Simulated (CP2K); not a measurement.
# Inner-shell spectrum of ethyl trifluoroacetate, part 3 of 3

Aim: the absorption lines of gas-phase ethyl trifluoroacetate (C K edge), atom by atom, and how they depend on functional, basis and the core-level correction. Measured (electron yield versus photon energy, reported in Influence of Selective Carbon 1s Excitation on Auger–Meitner Decay in the ESCA Molecule, pmc:11057383, 2024): COO carbon 1s → π* (here C4 (bonded to C and 2 O)) at 288.3 eV and CF3 carbon 1s → π* (here C6 (bonded to C and 3 F)) at 293.3 eV.

CP2K 2026.2; core excitations of ethyl trifluoroacetate by linear-response TDDFT with core-valence separation.

So far. Step 5 (Another basis, C K edge): Against PBEh(45%) in aug-cc-pVDZ, the leading lines move by +0.22 eV (C1, to 284.95), -0.29 eV (C2, to 284.73), -0.28 eV (C4, to 283.21) and -0.22 eV (C6, to 288.67); the strength of C1's goes from 0.0223 to 0.0335. The next line of C1 over the strength cut lies 0.14 eV higher, against 0.03. Step 6 (Full TDDFT, C K edge): Against PBEh(45%) in aug-cc-pVDZ, the leading lines stay where they were.

### 7. Scalar relativity, C K edge

Level of this step: core excitations by linear-response TDDFT with core-valence separation, all-electron GAPW, PBEh(45%) (CP2K).

Changed: relativity from none to ZORA.

File run.inp:

```
&GLOBAL
  PROJECT mol
  RUN_TYPE ENERGY
  PRINT_LEVEL LOW
  PREFERRED_DIAG_LIBRARY SCALAPACK
&END GLOBAL
&FORCE_EVAL
  &DFT
    BASIS_SET_FILE_NAME EMSL_BASIS_SETS
    POTENTIAL_FILE_NAME POTENTIAL
    AUTO_BASIS RI_XAS MEDIUM
    CHARGE 0
    &MGRID
      CUTOFF 300
      REL_CUTOFF 50
      NGRIDS 5
    &END MGRID
    &QS
      METHOD GAPW
    &END QS
    &POISSON
      PERIODIC NONE
      PSOLVER WAVELET
    &END POISSON
    &SCF
      SCF_GUESS ATOMIC
      EPS_SCF 1.0E-07
      MAX_SCF 60
    &END SCF
    &RELATIVISTIC
      METHOD ZORA
      ZORA_TYPE MP
      TRANSFORMATION ATOM
    &END RELATIVISTIC
    &XC
      &XC_FUNCTIONAL
        &HYB_GGA_XC_PBEH
          _BETA 0.45
        &END HYB_GGA_XC_PBEH
      &END XC_FUNCTIONAL
      &HF
        FRACTION 0.45
        &MEMORY
          MAX_MEMORY 3600
        &END MEMORY
      &END HF
    &END XC
    &XAS_TDP
      &DONOR_STATES
        DEFINE_EXCITED BY_INDEX
        ATOM_LIST 1 2 4 6
        STATE_TYPES 1s 1s 1s 1s
        N_SEARCH 9
        LOCALIZE
      &END DONOR_STATES
      TAMM_DANCOFF T
      N_EXCITED 30
      GRID C 150 200
      &KERNEL
        RI_REGION 3
        &XC_FUNCTIONAL
          &HYB_GGA_XC_PBEH
            _BETA 0.45
          &END HYB_GGA_XC_PBEH
        &END XC_FUNCTIONAL
        &EXACT_EXCHANGE
          FRACTION 0.45
        &END EXACT_EXCHANGE
      &END KERNEL
    &END XAS_TDP
    &LOCALIZE
    &END LOCALIZE
  &END DFT
  &SUBSYS
    &CELL
      ABC 15 15 15
      PERIODIC NONE
    &END CELL
    &TOPOLOGY
      &CENTER_COORDINATES
      &END CENTER_COORDINATES
    &END TOPOLOGY
    &COORD
      C    -2.312911    0.367157    0.183847
      C    -1.151063   -0.475619   -0.289342
      O     0.097144    0.205102    0.104404
      C     1.220944   -0.452847   -0.247551
      O     1.307094   -1.509647   -0.840719
      C     2.457845    0.364123    0.236358
      F     2.448269    1.614050   -0.321869
      F     3.617401   -0.242073   -0.101509
      F     2.446165    0.485291    1.596196
      H    -3.251194   -0.124707   -0.108225
      H    -2.310174    0.476485    1.275461
      H    -2.294821    1.365347   -0.271045
      H    -1.133221   -0.597289   -1.380368
      H    -1.141478   -1.475374    0.164362
    &END COORD
    &KIND C
      BASIS_SET aug-cc-pVDZ
      POTENTIAL ALL
    &END KIND
    &KIND O
      BASIS_SET aug-cc-pVDZ
      POTENTIAL ALL
    &END KIND
    &KIND F
      BASIS_SET aug-cc-pVDZ
      POTENTIAL ALL
    &END KIND
    &KIND H
      BASIS_SET aug-cc-pVDZ
      POTENTIAL ALL
    &END KIND
  &END SUBSYS
&END FORCE_EVAL
```

On the command line:

```console
OMP_NUM_THREADS=2 cp2k.psmp -i run.inp -o run.out
```

Numbers of over 12 decimals in the logs are rounded to 6 here.

What it wrote:

```text
 [... SCF ...]
 Total energy:                                              -605.466581
 [...]
  # Start of calculations for donor state of type 1s for atom   2 of kind C
    The following localized MO(s) have been associated with the donor state(s)
    based on the overlap with the components of a minimal STO basis:
                                             Spin   MO index     overlap(sum)
                                                1          8          0.98805
[...]
Mulliken population analysis retricted to the associated MO(s) yields:
                                                  Spin  MO index     charge
                                                     1         6      0.993
    Calculations done:
    First singlet XAS excitation energy (eV):                289.192138
  !===========================================================================!
  !     End of TDDFPT driven X-rays absorption spectroscopy calculations      !
  !===========================================================================!
 ENERGY| Total FORCE_EVAL ( QS ) energy [hartree]           -605.466581
```

Run time: 2.6 min. Hardware: 2 threads of Arm Neoverse V1, shared host; peak memory 3.6 GiB.

Against PBEh(45%) in aug-cc-pVDZ, the leading lines move by +0.29 eV (C1, to 285.02), +0.29 eV (C2, to 285.31), +0.30 eV (C4, to 283.79) and +0.30 eV (C6, to 289.19).

### 8. A changed run, C K edge

In this try the input is made faulty on purpose, to show what that does.

File run.inp:

```
&GLOBAL
  PROJECT mol
  RUN_TYPE ENERGY
  PRINT_LEVEL LOW
  PREFERRED_DIAG_LIBRARY SCALAPACK
&END GLOBAL
&FORCE_EVAL
  &DFT
    BASIS_SET_FILE_NAME EMSL_BASIS_SETS
    POTENTIAL_FILE_NAME POTENTIAL
    AUTO_BASIS RI_XAS MEDIUM
    CHARGE 0
    &MGRID
      CUTOFF 300
      REL_CUTOFF 50
      NGRIDS 5
    &END MGRID
    &QS
      METHOD GAPW
    &END QS
    &POISSON
      PERIODIC NONE
      PSOLVER WAVELET
    &END POISSON
    &SCF
      SCF_GUESS RESTART
      EPS_SCF 1.0E-07
      MAX_SCF 60
    &END SCF
    &XC
      &XC_FUNCTIONAL
        &HYB_GGA_XC_PBEH
          _BETA 0.45
        &END HYB_GGA_XC_PBEH
      &END XC_FUNCTIONAL
      &HF
        FRACTION 0.45
        &MEMORY
          MAX_MEMORY 3600
        &END MEMORY
      &END HF
    &END XC
    &XAS_TDP
      &DONOR_STATES
        DEFINE_EXCITED BY_INDEX
        ATOM_LIST 1 2 4 6
        STATE_TYPES 1s 1s 1s 1s
        N_SEARCH 9
        LOCALIZE
      &END DONOR_STATES
      TAMM_DANCOFF T
      N_EXCITED 2
      GRID C 150 200
      &KERNEL
        RI_REGION 3
        &XC_FUNCTIONAL
          &HYB_GGA_XC_PBEH
            _BETA 0.45
          &END HYB_GGA_XC_PBEH
        &END XC_FUNCTIONAL
        &EXACT_EXCHANGE
          FRACTION 0.45
        &END EXACT_EXCHANGE
      &END KERNEL
    &END XAS_TDP
    &LOCALIZE
    &END LOCALIZE
  &END DFT
  &SUBSYS
    &CELL
      ABC 15 15 15
      PERIODIC NONE
    &END CELL
    &TOPOLOGY
      &CENTER_COORDINATES
      &END CENTER_COORDINATES
    &END TOPOLOGY
    &COORD
      C    -2.312911    0.367157    0.183847
      C    -1.151063   -0.475619   -0.289342
      O     0.097144    0.205102    0.104404
      C     1.220944   -0.452847   -0.247551
      O     1.307094   -1.509647   -0.840719
      C     2.457845    0.364123    0.236358
      F     2.448269    1.614050   -0.321869
      F     3.617401   -0.242073   -0.101509
      F     2.446165    0.485291    1.596196
      H    -3.251194   -0.124707   -0.108225
      H    -2.310174    0.476485    1.275461
      H    -2.294821    1.365347   -0.271045
      H    -1.133221   -0.597289   -1.380368
      H    -1.141478   -1.475374    0.164362
    &END COORD
    &KIND C
      BASIS_SET aug-cc-pVDZ
      POTENTIAL ALL
    &END KIND
    &KIND O
      BASIS_SET aug-cc-pVDZ
      POTENTIAL ALL
    &END KIND
    &KIND F
      BASIS_SET aug-cc-pVDZ
      POTENTIAL ALL
    &END KIND
    &KIND H
      BASIS_SET aug-cc-pVDZ
      POTENTIAL ALL
    &END KIND
  &END SUBSYS
&END FORCE_EVAL
```

What it wrote:

```text
 [... SCF ...]
 Total energy:                                              -604.895175
 [...]
  # Start of calculations for donor state of type 1s for atom   2 of kind C
    The following localized MO(s) have been associated with the donor state(s)
    based on the overlap with the components of a minimal STO basis:
                                             Spin   MO index     overlap(sum)
                                                1          8          0.99221
[...]
Mulliken population analysis retricted to the associated MO(s) yields:
                                                  Spin  MO index     charge
                                                     1         6      0.998
    Calculations done:
    First singlet XAS excitation energy (eV):                288.890330
  !===========================================================================!
  !     End of TDDFPT driven X-rays absorption spectroscopy calculations      !
  !===========================================================================!
 ENERGY| Total FORCE_EVAL ( QS ) energy [hartree]           -604.895175
```

Wall time 57 s (2 threads); peak memory 3.5 GiB; 1.7 min of CPU time.

The input has a fault: far too few excited states. Against PBEh(45%) in aug-cc-pVDZ, the leading lines stay where they were. For C1 the rule picks another line of the list in the two runs, so no shift is given.

```csv
atom,energy (eV),states,"strength, one atom"
C1 (bonded to C and 3 H),283.94,1,0.0064
"C2 (bonded to C, O and 2 H)",285.02,1,0.0617
C4 (bonded to C and 2 O),283.49,1,0.0718
,289.03,1,0.0016
C6 (bonded to C and 3 F),288.89,1,0.0395
,290.25,1,0.0861
```

### 9. The C K edge level by level

```csv
level,exact exchange (%),C1 (eV),C2 (eV),C4 (eV),C6 (eV)
PBEh(45%),45,284.73*,285.02,283.49,288.89
PBEh(45%) + GW2X,45,291.27*,291.44,290.14,295.76
```

Leading lines; a star marks one with a weaker line over the strength cut below it.

### 10. Against the measurement, C K edge

Computed minus measured (eV); the lines are matched by atom and order, which is our assignment:

```csv
level,"COO carbon 1s → π* (here C4 (bonded to C and 2 O)), 288.3 eV","CF3 carbon 1s → π* (here C6 (bonded to C and 3 F)), 293.3 eV"
PBEh(45%),-4.81,-4.41
PBEh(45%) + GW2X,+1.84,+2.46
"PBEh(45%), pc-1",-5.09,-4.63
"PBEh(45%), full TDDFT",-4.81,-4.41
"PBEh(45%), ZORA",-4.51,-4.11
```

### 11. Results

* C 1s ionisation energy, PBEh(45%) + GW2X: C1 292.86, C2 294.62, C4 297.57 and C6 300.65 eV
* C K edge, leading lines, PBEh(45%) + GW2X: C1 291.27 eV, C2 291.44 eV, C4 290.14 eV and C6 295.76 eV

What this shows: Against the measurement, PBEh(45%) + GW2X comes nearest (2.15 eV off in the mean); the measured separation of 5.00 eV is given as 5.40 and 5.62 eV by the levels in order. One molecule doesn't rank the functionals. ZORA raises the C K line by 0.29 eV in this basis. At PBEh(45%) + GW2X the leading lines run from C4 (bonded to C and 2 O) to C6 (bonded to C and 3 F) over 5.62 eV. Lines are vertical, at one geometry, with no vibrational structure. GW2X ionisation energies and lines can be off by 1 to 2 eV either way, and a good line position may hide errors that cancel. These values hold no scalar relativity, about 0.1 eV for C 1s. Rydberg lines, and the discretised continuum above threshold, depend on the basis and the box.

[Banner, clock and machine lines of the logs are left out without a mark of their own.]

[Logs are printed without paths, hosts, clocks, repeated set-up lines and the standing remarks that a program may print on its own settings, such as how far it seeks lower states.]

[Hosts, paths, dates, database ids (printed as entryN), source tags and the programs' standing remarks are cut or masked in the printed files.]
